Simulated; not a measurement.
# Deformation potentials of ZrO2 (P2_1/c) by GW

Aim: how the gap of ZrO2 (P2_1/c) follows strain, by a semilocal functional, a hybrid and G0W0.

Calculated with an electronic-structure code; a semilocal functional, HSE06 and G0W0, plane waves, PAW.

### 1. The starting structure

Symmetry: P2_1/c, No. 14, monoclinic system. The conventional cell has a = 5.146 Å, b = 5.208 Å, c = 5.315 Å, α = 90.00°, β = 99.25°, γ = 90.00°. Nearest to Zr lie 7 O at 2.05 to 2.25 Å. Nearest to O lie 3 Zr at 2.05 to 2.17 Å. Nearest to O lie 4 Zr at 2.15 to 2.25 Å. Farther neighbours and most contacts between anions are not listed.

The cell is from the Crystallography Open Database; the positions were relaxed with PBE.

### 2. Unstrained: PBE

This step: DFT, PBE, plane waves, PAW; PAW set soft_1.

Contents of input.yaml:

```yaml
crystal:
  lattice:
    - [5.1462, 0.0, 0.0]
    - [0.0, 5.2082, 0.0]
    - [-0.8543355407, 0.0, 5.2463940982]
  atoms:
    - { symbol: Zr, position: [0.2766254888, 0.0422787286, 0.2097605833] }
    - { symbol: Zr, position: [0.7233745112, 0.5422787286, 0.2902394167] }
    - { symbol: Zr, position: [0.7233745112, 0.9577212714, 0.7902394167] }
    - { symbol: Zr, position: [0.2766254888, 0.4577212714, 0.7097605833] }
    - { symbol: O, position: [0.0707188244, 0.3367940475, 0.340826269] }
    - { symbol: O, position: [0.9292811756, 0.8367940475, 0.159173731] }
    - { symbol: O, position: [0.9292811756, 0.6632059525, 0.659173731] }
    - { symbol: O, position: [0.0707188244, 0.1632059525, 0.840826269] }
    - { symbol: O, position: [0.4480860897, 0.7577566203, 0.4791448355] }
    - { symbol: O, position: [0.5519139103, 0.2577566203, 0.0208551645] }
    - { symbol: O, position: [0.5519139103, 0.2422433797, 0.5208551645] }
    - { symbol: O, position: [0.4480860897, 0.7422433797, 0.9791448355] }
kpoints:
  mp_grid: { grid: [4, 4, 4] }
  band_path:
    path:
      - [0.0, 0.0, 0.0]
      - [0.0, 0.5, 0.0]
      - [0.0, 0.5, 0.5]
      - [0.0, 0.0, 0.5]
      - [-0.5, 0.0, 0.5]
      - [-0.5, 0.5, 0.5]
      - [-0.5, 0.5, 0.0]
      - [-0.5, 0.0, 0.0]
    npoints: 1
hamiltonian:
  xc: pbe
  pseudopotentials: { kind: paw, paw: { folder: soft_1 } }
scf:
  occupations: { method: fermi_dirac, width: 0.02 }
  n_extra_bands: 8
output:
  eigenvalues: true
```

Command:

```console
$ dft run input.yaml --threads 2 --pin off --max-ram 73728MiB --backend cuda --events-out ev --progress --plain --runs-dir out --devices 1 --max-vram 13GiB
```

Numbers of over 12 decimals in the logs are rounded to 6 here.

What it wrote:

```text
scf.n_extra_bands = 8 over 48 filled bands (N_el = 96.0): the run solves 56 bands
GPUs: using 1 of 1 available (devices: 1).
Engine: dft, x86_64-unknown-linux-gnu
Pseudopotentials: kind: paw
Pseudopotential: Zr, paw, valence charge 12, recommended cutoff 420 eV (normal), soft_1/Zr.paw
Pseudopotential: O, paw, valence charge 6, recommended cutoff 420 eV (normal), soft_1/O.paw
Functional definition: PBE
  parameter kappa = 0.804
  parameter beta = 0.066725
  exchange = pbe_x(kappa = kappa, mu = beta*pi^2/3)
  correlation = pbe_c(beta = beta)
device memory: the entry about to start is reckoned to put 2.9 GiB on a device that reports 39.8 GiB free (of which the cap on the GPU budget leaves the run 13.0 GiB)
GPU FFT provider: cuFFT
GPU libraries: cuBLAS 13.8.2, cuFFT 12.4.0, cuSOLVER 12.3.4
Crystal: 12 atoms, lattice volume = 140.616 Å³
Basis set: ecut = 420 eV, 2751 PW (Γ)
Bands: 56, of which v1, the nominal top of the filled ones, is band 48 counted from 1 (47 counted from 0)
Symmetry: 4 space group operations
Space group: P21/c (ITA 14), of the structure as read, at distance tolerance 5.2e-5 Å
k-points: 30 of 64
Non-local potential: Zr, projectors of the file, l = 0: 3, l = 1: 2, l = 2: 2, l = 3: 1
Non-local potential: O, projectors of the file, l = 0: 2, l = 1: 2, l = 2: 1
PAW form: soft (Blöchl's): semilocal exchange-correlation on the pseudo side does not see the compensation charge
PAW one-centre angular grid: Zr, 590 points (default); XC on 64 Gauss nodes
PAW one-centre angular grid: O, 110 points (default); XC on 64 Gauss nodes
Initial density: superposition of atomic densities (chi_scale 0.1, normalization cell, long waves kept (reshape's long-wave potential 0.02 eV rms))
Initial wavefunctions: pseudopotential atomic-orbital guess
GPU buffer pool allocated for 46656 grid points (all kernels)
GPU transforms: local potential and band sums: pruned to the plane-wave sphere, on 36×36×36
Functional: x = pbe(κ = 0.804, μ = 0.219515), c = pbe(β = 0.066725)
SCF iter   1: F=—  HF=-21296.684785 eV  |F-HF|=—  |Δ(HF+E_count)|=         —  Δρ=5.66e-2  dr2=4.43e0  ethr=3.10e-3  ⟨swp⟩=6.6  Hψ=5816  notcnv=0
preconditioner: auto → Resta (q_TF=auto, 2.560 Å⁻¹)  ε∞=4.2  [insulator: Δε(μ)=3.673 eV  Ē_g=16.384 eV  σ=0.020 eV  W_gap=1.00  n_scr=34 (ndim 8)  ℏωp=29.4 eV  f_vac=0.000  D(μ)=0.00/eV (n_scr^D=0)  ε∞_Penn≈4.2]
SCF iter   2: F=—  HF=-21296.273512 eV  |F-HF|=—  |Δ(HF+E_count)|=   4.11e-1  Δρ=3.29e-2  dr2=1.25e0  ethr=3.10e-3  ⟨swp⟩=2.0  Hψ=2790  notcnv=0  defer=120
SCF iter   3: F=—  HF=-21296.254764 eV  |F-HF|=—  |Δ(HF+E_count)|=   1.87e-2  Δρ=1.56e-2  dr2=4.20e-1  ethr=1.31e-3  ⟨swp⟩=2.0  Hψ=2400  notcnv=0  defer=120
SCF iter   4: F=—  HF=-21296.208861 eV  |F-HF|=—  |Δ(HF+E_count)|=   4.59e-2  Δρ=3.56e-3  dr2=1.52e-2  ethr=4.38e-4  ⟨swp⟩=2.0  Hψ=2914  notcnv=0  defer=120
SCF iter   5: F=—  HF=-21296.223068 eV  |F-HF|=—  |Δ(HF+E_count)|=   1.42e-2  Δρ=2.20e-3  dr2=5.61e-3  ethr=1.58e-5  ⟨swp⟩=2.2  Hψ=2644  notcnv=0  defer=120
SCF iter   6: F=—  HF=-21296.222737 eV  |F-HF|=—  |Δ(HF+E_count)|=   3.30e-4  Δρ=5.35e-4  dr2=3.92e-4  ethr=5.85e-6  ⟨swp⟩=2.0  Hψ=2604  notcnv=0  defer=120
SCF iter   7: F=—  HF=-21296.222912 eV  |F-HF|=—  |Δ(HF+E_count)|=   1.74e-4  Δρ=1.13e-4  dr2=1.61e-5  ethr=4.09e-7  ⟨swp⟩=2.4  Hψ=2623  notcnv=0  defer=120
SCF iter   8: F=—  HF=-21296.223356 eV  |F-HF|=—  |Δ(HF+E_count)|=   4.44e-4  Δρ=2.47e-5  dr2=8.88e-7  ethr=1.67e-8  ⟨swp⟩=2.6  Hψ=2929  notcnv=0  defer=120
SCF iter   9: F=-21296.223357 eV  HF=-21296.223357 eV  |F-HF|=2.09e-8  |Δ(HF+E_count)|=   1.43e-6  Δρ=5.17e-6  dr2=3.51e-8  ethr=1.04e-10  ⟨swp⟩=11.8  Hψ=6081  notcnv=0
SCF 1 converged in 9 iterations: F = -21296.223357 eV  dr2 = 3.51e-8
[...]
device memory: the entry about to start is reckoned to put 1.6 GiB on a device that reports 37.2 GiB free (of which the cap on the GPU budget leaves the run 13.0 GiB)
NSCF: frozen V_eff on 8 k-points
SCF converged after 9 iterations
Free energy (F): -21296.223357 eV
Harris-Foulkes:  -21296.223357 eV  (|F-HF|=2.09e-8)
Internal energy: -21296.223357 eV  (E = F + TS)
E sigma→0 (E₀):  -21296.223357 eV
Fermi energy:    12.303596 eV
--- Per-component energies (eV) ---
  E_band       = -365.952991
  E_kinetic    = 2624.544991
  E_local      = -4959.139933  (includes V_loc(G=0)·N_el)
  E_nonlocal   = 705.890102
  E_hartree    = 1728.861245
  E_xc         = -1200.456715
  E_vxc        = -1473.640794  (∫ρ·V_xc dr)
  E_paw        = -13155.052252  (= ΣΔE_a)
  E_vpaw       = -721.339201  (= ΣTr[D̂ρ^β])
  E_aug_tail   = 0.006136  (compensation charges beyond the density's cutoff)
  E_ewald      = -7040.876932
  E_smearing   = -0.000000  (= −TS)
  E_closure    = -0.000000  (closes the sum)
  Σ components = -21296.223357   (vs F -21296.223357, Δ=0.00e0)
--- Band table (eV; the first three rows and the last of 30) ---
  k-point 0: bands = [... 44 lower, 9.8384, 10.0098, 10.2675, 10.4698, 14.4956, 14.8848, 15.1662, 15.4345, ... 4 higher]
  k-point 1: bands = [... 44 lower, 9.8366, 9.9443, 10.1090, 10.2618, 14.5758, 14.9069, 14.9251, 15.3046, ... 4 higher]
  k-point 2: bands = [... 44 lower, 9.7347, 9.7347, 10.0340, 10.0340, 14.7412, 14.7412, 15.0268, 15.0268, ... 4 higher]
  k-point 29: bands = [... 44 lower, 9.4476, 9.4476, 9.7945, 9.7945, 14.6374, 14.6374, 15.1498, 15.1498, ... 4 higher]
```

The job ended after 5.9 s (1 × NVIDIA H100 80GB HBM3 (shared by 6 runs) with 2 threads of AMD EPYC 7R13 (Zen 3), shared host; peak memory 0.93 GiB).

Reading the cycles: dr2 is the Hartree energy of the density residual (eV), the measure of convergence; HF is the Harris–Foulkes estimate of the energy, which meets the free energy F at convergence.

This step gave:

```
gap                  : 3.663 eV
valence top at       : Γ
conduction bottom at : Y_2
least direct gap     : 3.736 eV
```

The gap is indirect, with the least direct gap 0.07 eV higher.

### 3. Unstrained: G0W0

G0W0 replaces the xc potential by the self-energy, built once from these orbitals. Only a window of levels is corrected, while the sums run over the empty bands that the input names. This step takes PAW set soft_1 files.

This step: G0W0 on PBE, plane waves, PAW; PAW set soft_1.

Edit input.yaml of step 2 so:

```diff
@@ -20,13 +20,2 @@
   mp_grid: { grid: [4, 4, 4] }
-  band_path:
-    path:
-      - [0.0, 0.0, 0.0]
-      - [0.0, 0.5, 0.0]
-      - [0.0, 0.5, 0.5]
-      - [0.0, 0.0, 0.5]
-      - [-0.5, 0.0, 0.5]
-      - [-0.5, 0.5, 0.5]
-      - [-0.5, 0.5, 0.0]
-      - [-0.5, 0.0, 0.0]
-    npoints: 1
 hamiltonian:
@@ -35,5 +24,8 @@
 scf:
-  occupations: { method: fermi_dirac, width: 0.02 }
-  n_extra_bands: 8
-output:
-  eigenvalues: true
+  occupations: { method: fixed }
+gw:
+  n_empty_bands: 528
+  ecut_chi: 140
+  qp_bands: [v4, c4]
+  qp_kpoints: band_edges
+  screening: { model: contour_deformation }
```

What it wrote:

```text
GPUs: using 1 of 1 available (devices: 1).
[...]
GPU FFT provider: cuFFT
GPU libraries: cuBLAS 13.8.2, cuFFT 12.4.0, cuSOLVER 12.3.4
Crystal: 12 atoms, lattice volume = 140.616 Å³
Basis set: ecut = 420 eV, 2751 PW (Γ)
Bands: 60, of which v1, the nominal top of the filled ones, is band 48 counted from 1 (47 counted from 0)
Symmetry: 4 space group operations
[...]
k-points: 30 of 64
[...]
GPU buffer pool allocated for 46656 grid points (all kernels)
[...]
SCF iter   1: F=—  HF=-21296.686480 eV  |F-HF|=—  |Δ(HF+E_count)|=         —  Δρ=5.66e-2  dr2=4.44e0  ethr=3.10e-3  ⟨swp⟩=4.5  Hψ=6083  notcnv=0  defer=261
[...]
SCF iter   9: F=-21296.223357 eV  HF=-21296.223357 eV  |F-HF|=1.72e-8  |Δ(HF+E_count)|=   1.31e-6  Δρ=4.78e-6  dr2=2.85e-8  ethr=1.04e-10  ⟨swp⟩=12.4  Hψ=7658  notcnv=0
SCF 1 converged in 9 iterations: F = -21296.223357 eV  dr2 = 2.85e-8
[...]
NSCF: frozen V_eff on 30 k-points, pencils in batches of 32, up to order 240
[...]
NSCF: frozen V_eff on 30 k-points
WARN: eigensolver did not converge (k=29): 1 band(s) unlocked after 6 eigensolves, warm-restarted (20 sweeps on the last) at ethr=1.85e-11 eV (storage-precision floor; scheduled 1.00e-12 eV) (lowest unlocked band 579, counted from 0; max residual 1.54e-4 eV among the unlocked bands, 1.54e-4 eV over every band; other slots of this pass that fall short are told together in one closing line; warning suppressed until the next SCF loop or pass starts)
G₀W₀ screening: q 1/30
[... further progress lines ...]
[...]
SCF converged after 9 iterations
Free energy (F): -21296.223357 eV
[...]
Internal energy: -21296.223357 eV  (E = F + TS)
E sigma→0 (E₀):  -21296.223357 eV
Fermi energy:    10.469844 eV
[...]
--- Band table (eV; the first three rows and the last of 30) ---
  k-point 0: bands = [... 44 lower, 9.8384, 10.0098, 10.2675, 10.4698, 14.4956, 14.8848, 15.1662, 15.4345, ... 8 higher]
  k-point 1: bands = [... 44 lower, 9.8366, 9.9443, 10.1090, 10.2618, 14.5758, 14.9069, 14.9251, 15.3047, ... 8 higher]
  k-point 2: bands = [... 44 lower, 9.7347, 9.7347, 10.0340, 10.0340, 14.7412, 14.7412, 15.0268, 15.0268, ... 8 higher]
  k-point 29: bands = [... 44 lower, 9.4476, 9.4476, 9.7945, 9.7945, 14.6374, 14.6374, 15.1498, 15.1498, ... 8 higher]
--- G₀W₀: contour deformation, 6 samples at zero and on the imaginary axis and 1 off it, 64 q-points, 528 empty bands' worth ---
  eigenvalues of the whole cell's RPA ε∞ on this k-mesh (on a slab, of 1 + 4πα/V) = 4.7275, 5.1846, 5.1944; static W/v taken at q = 0 is 0.198662
  band pass: the eigensolver left bands unlocked in 1 slot; of largest residual, k=29: 1 band unlocked, the lowest band 580 (counted from 1), max residual 1.54e-4 eV over all its bands; `*` marks the rows of those k-points, and any row can be off: every row's sums read bands of every k-point
  gw.qp_kpoints: band_edges: 23 of 30 stored k-points solved, in 1 pass; an edge of the gap read off the rows below is read off those points alone
    valence top: of the k-points left out ik 7 came nearest to being solved in a further pass, in band 47 (counted from 1, as in the quasiparticle table): it holds the edge there only if its correction is more favourable than any solved in that band by at least 0.506 eV; those differ by 0.058 eV
    conduction bottom: of the k-points left out ik 29 came nearest to being solved in a further pass, in band 49 (counted from 1, as in the quasiparticle table): it holds the edge there only if its correction is more favourable than any solved in that band by at least 0.471 eV; those differ by 0.137 eV
    ik  band        ε_KS         Σx   Σc(E_QP)       V_xc       Z   E_QP_lin       E_QP  E_QP is
     0    45      9.8384   -25.6017     4.4348   -20.5893  0.7534     9.2564     9.2607  root
     0    46     10.0098   -26.2350     4.4482   -21.2199  0.7591     9.4392     9.4430  root
     0    47     10.2675   -26.3651     4.4891   -21.3245  0.7582     9.7124     9.7160  root
     0    48     10.4698   -25.7622     4.6070   -20.5990  0.7470     9.9096     9.9137  root
     0    49     14.4956   -10.2179    -5.1176   -16.1957  0.8059    15.3635    15.3558  root
     0    50     14.8848   -10.9767    -5.5170   -17.5112  0.7972    15.9145    15.9023  root
     0    51     15.1662   -11.3423    -5.1953   -17.5113  0.7930    16.1511    16.1398  root
     0    52     15.4345   -11.3074    -5.5943   -17.9441  0.7873    16.4913    16.4769  root
[...]
27    49     14.8038   -12.0082    -4.7734   -17.7225  0.7940    15.7541    15.7447  root
    27    50     14.8038   -12.0082    -4.7734   -17.7225  0.7940    15.7541    15.7447  root
    27    51     15.1167   -11.1582    -5.3808   -17.5326  0.7951    16.1220    16.1103  root
    27    52     15.1167   -11.1582    -5.3808   -17.5326  0.7951    16.1220    16.1103  root
```

It took 84 s on 1 × NVIDIA H100 80GB HBM3 (shared by 6 runs) with 2 threads; peak memory 3.1 GiB; 2.2 min of CPU time.

Numbers from this step:

| Quantity | Value |
| --- | --- |
| bands summed | 576 |
| RPA ε∞ on this mesh (eigenvalues) | 4.727, 5.185, 5.194 |
| plane waves in the screening matrix | 511 |
| q-points in the mesh | 64 |
| G0W0 gap on the mesh | 5.113 eV |
| k of the valence top | 0, 0, 0 |
| k of the conduction bottom | -0.5, 0, 0 |
| starting gap on the mesh | 3.663 eV |
| Z at the valence top | 0.7470 |
| Z at the conduction bottom | 0.8033 |
| least direct G0W0 gap on the computed points | 5.193 eV |

The gap on the mesh goes from 3.66 eV to 5.11 eV, a correction of +1.45 eV. Between the two edge states, bare exchange in place of the xc potential would open the gap by 10.96 eV, and correlation takes back 9.51 eV.

### 4. Unstrained: HSE06

The screened hybrid is the usual rung above semilocal functionals: a quarter of exact exchange, cut off beyond a few ångström.

This step: DFT, HSE06, plane waves, PAW; PAW set soft_1.

Edit input.yaml of step 3 so:

```diff
@@ -20,4 +20,15 @@
   mp_grid: { grid: [4, 4, 4] }
+  band_path:
+    path:
+      - [0.0, 0.0, 0.0]
+      - [0.0, 0.5, 0.0]
+      - [0.0, 0.5, 0.5]
+      - [0.0, 0.0, 0.5]
+      - [-0.5, 0.0, 0.5]
+      - [-0.5, 0.5, 0.5]
+      - [-0.5, 0.5, 0.0]
+      - [-0.5, 0.0, 0.0]
+    npoints: 1
 hamiltonian:
-  xc: pbe
+  xc: hse06
   pseudopotentials: { kind: paw, paw: { folder: soft_1 } }
@@ -25,7 +36,4 @@
   occupations: { method: fixed }
-gw:
-  n_empty_bands: 528
-  ecut_chi: 140
-  qp_bands: [v4, c4]
-  qp_kpoints: band_edges
-  screening: { model: contour_deformation }
+  n_extra_bands: 8
+output:
+  eigenvalues: true
```

What it wrote:

```text
[...]
GPUs: using 1 of 1 available (devices: 1).
[...]
davidson cushion auto → on  (no smearing: the cushion is to keep the highest requested band from converging to the state above it; pin scf.eigensolver.cushion to override)
[...]
GPU FFT provider: cuFFT
GPU libraries: cuBLAS 13.8.2, cuFFT 12.4.0, cuSOLVER 12.3.4
Crystal: 12 atoms, lattice volume = 140.616 Å³
Basis set: ecut = 420 eV, 2751 PW (Γ)
Bands: 56, of which v1, the nominal top of the filled ones, is band 48 counted from 1 (47 counted from 0)
Symmetry: 4 space group operations
[...]
k-points: 30 of 64
[...]
GPU buffer pool allocated for 46656 grid points (all kernels)
[...]
SCF iter   1: F=—  HF=-21296.448580 eV  |F-HF|=—  |Δ(HF+E_count)|=         —  Δρ=5.54e-2  dr2=4.36e0  ethr=1.00e-1  ⟨swp⟩=3.0  Hψ=5071  notcnv=0
[...]
SCF iter   6: F=-21296.235573 eV  HF=-21296.235550 eV  |F-HF|=2.33e-5  |Δ(HF+E_count)|=   2.77e-3  Δρ=5.35e-4  dr2=2.06e-4  ethr=1.81e-5  ⟨swp⟩=3.0  Hψ=4227  notcnv=0
SCF 1 stopped early in 6 iterations: F = -21296.235573 eV  dr2 = 2.06e-4
[...]
GPU FFT provider: cuFFT
GPU libraries: cuBLAS 13.8.2, cuFFT 12.4.0, cuSOLVER 12.3.4
[...]
GPU buffer pool allocated for 46656 grid points (all kernels)
[...]
Exchange kernel: α = 0.2500, screened, ω = 0.2079 Å⁻¹, Wigner–Seitz truncation, v(0) = 1045.9437 eV·Å³, q-mesh 4×4×4, nearest image of the exchange supercell L = 20.58 Å, pair-density grid 30×30×30, without the augmentation charges, whose exchange is taken in its separable form by FFT convolution over the k-point mesh (sized by the pseudopotential files, 36×36×36 at the most), smooth part of the exact exchange by density-matrix convolution in up to 5.20 GiB of GPU memory as planned if the GPU has room (build and FFT work areas not counted)
Frozen-core exchange: fock
SCF iter   1: F=—  HF=-21304.926945 eV  |F-HF|=—  |Δ(HF+E_count)|=         —  Δρ=1.31e-2  dr2=3.87e-1  ethr=2.15e-6  ⟨swp⟩=6.6  Hψ=8767  notcnv=0
[...]
SCF iter   5: F=-21304.856099 eV  HF=-21304.856147 eV  |F-HF|=4.79e-5  |Δ(HF+E_count)|=   1.06e-3  Δρ=2.37e-4  dr2=6.03e-5  ethr=9.72e-8  ⟨swp⟩=4.0  Hψ=6070  notcnv=0
SCF 2 stopped early in 5 iterations: F = -21304.856099 eV  dr2 = 6.03e-5
[...]
hybrid outer 1: dexx = +7.390e-2 eV, tail = 2.03e-4 eV
GPU FFT provider: cuFFT
GPU libraries: cuBLAS 13.8.2, cuFFT 12.4.0, cuSOLVER 12.3.4
GPU buffer pool allocated for 46656 grid points (all kernels)
[...]
Frozen-core exchange: fock
SCF iter   1: F=—  HF=-21304.855551 eV  |F-HF|=—  |Δ(HF+E_count)|=         —  Δρ=1.22e-4  dr2=1.85e-5  ethr=1.06e-6  ⟨swp⟩=3.0  Hψ=3824  notcnv=0
[...]
SCF iter   3: F=—  HF=-21304.855549 eV  |F-HF|=—  |Δ(HF+E_count)|=   1.60e-6  Δρ=2.19e-5  dr2=6.00e-7  ethr=3.86e-10  ⟨swp⟩=3.0  Hψ=8316  notcnv=0
eigensolver tolerance schedule: the retry pair's looser diagonalisation over-reported the residual by 0.13 of it (diagonalisation noise at 0.14 of the residual, at the tolerance the schedule requests for it); recorded, not acted on — ethr = c·dr2/N_el stays at c = 1.0e-1
SCF iter   4: F=—  HF=-21304.855552 eV  |F-HF|=—  |Δ(HF+E_count)|=   3.06e-6  Δρ=2.60e-5  dr2=8.79e-7  ethr=3.43e-10  ⟨swp⟩=5.3  Hψ=6378  notcnv=0
SCF iter   5: F=-21304.855552 eV  HF=-21304.855552 eV  |F-HF|=3.00e-8  |Δ(HF+E_count)|=   2.24e-7  Δρ=5.28e-6  dr2=4.47e-8  ethr=3.43e-10  ⟨swp⟩=4.0  Hψ=4879  notcnv=0
SCF 3 converged in 5 iterations: F = -21304.855552 eV  dr2 = 4.47e-8
[...]
hybrid outer 2: dexx = +3.394e-6 eV, tail = 1.10e-7 eV, Δε = 4.17e-3 eV (about 1.29e-4 eV left of the loop's levels)
the search or the solves at the SCF's close seem to have found levels that the self-consistency loop had missed (the run counts 1). By its estimate they hold under 1e-12 electrons; where the run keeps them, the occupations were computed again with them
[...]
hybrid SCF converged: 2 outer / 10 inner (+6 warm-up), last move |dexx| = 3.39e-6 eV, tail = 1.10e-7 eV
Stability not checked: this state was not tested for a lower state beside it, because the functional holds exact exchange (a hybrid, or Hartree-Fock), whose exchange loop this test does not read (fock_operator; see scf.lower_state_search)
Free energy (F): -21304.855552 eV
Frozen-core exchange: fock
[...]
Internal energy: -21304.855552 eV  (E = F + TS)
E sigma→0 (E₀):  -21304.855552 eV
Fermi energy:    9.442386 eV
[...]
--- Band table (eV; the first three rows and the last of 30) ---
  k-point 0: bands = [... 44 lower, 8.7778, 8.9370, 9.2078, 9.4424, 15.0388, 15.5066, 15.7614, 16.0982, ... 4 higher]
  k-point 1: bands = [... 44 lower, 8.7336, 8.8648, 9.0404, 9.2222, 15.1239, 15.5069, 15.5260, 15.9608, ... 4 higher]
  k-point 2: bands = [... 44 lower, 8.6125, 8.6125, 8.9649, 8.9649, 15.3027, 15.3027, 15.6536, 15.6536, ... 4 higher]
  k-point 29: bands = [... 44 lower, 8.3444, 8.3444, 8.7014, 8.7014, 15.1885, 15.1885, 15.7402, 15.7402, ... 4 higher]
```

Run time: 54 s. Hardware: 1 × NVIDIA H100 80GB HBM3 (shared by 6 runs) with 2 threads; peak memory 1.8 GiB.

This step gave:

```yaml
gap: 5.207 eV
valence_top_at: Γ
conduction_bottom_at: Y_2
least_direct_gap: 5.282 eV
exact_exchange_fraction: 0.25
```

The gap stands +1.54 eV against PBE.

[end of part 1 of 4]

[Paths, hosts, dates, memory and timing lines, banners, echoed tables and standing remarks are left out of the program output.]

[Logs are printed without paths, hosts, clocks, repeated set-up lines and the standing remarks that a program may print on its own settings, such as how far it seeks lower states.]

[Runs of the session that timed out or met a known fault of the program may be left out.]

[Cells called generated may have been cut or substituted from an entry of the Crystallography Open Database or the Materials Project.]

[Hosts, paths, dates, database ids (printed as entryN), source tags and the programs' standing remarks are cut or masked in the printed files.]
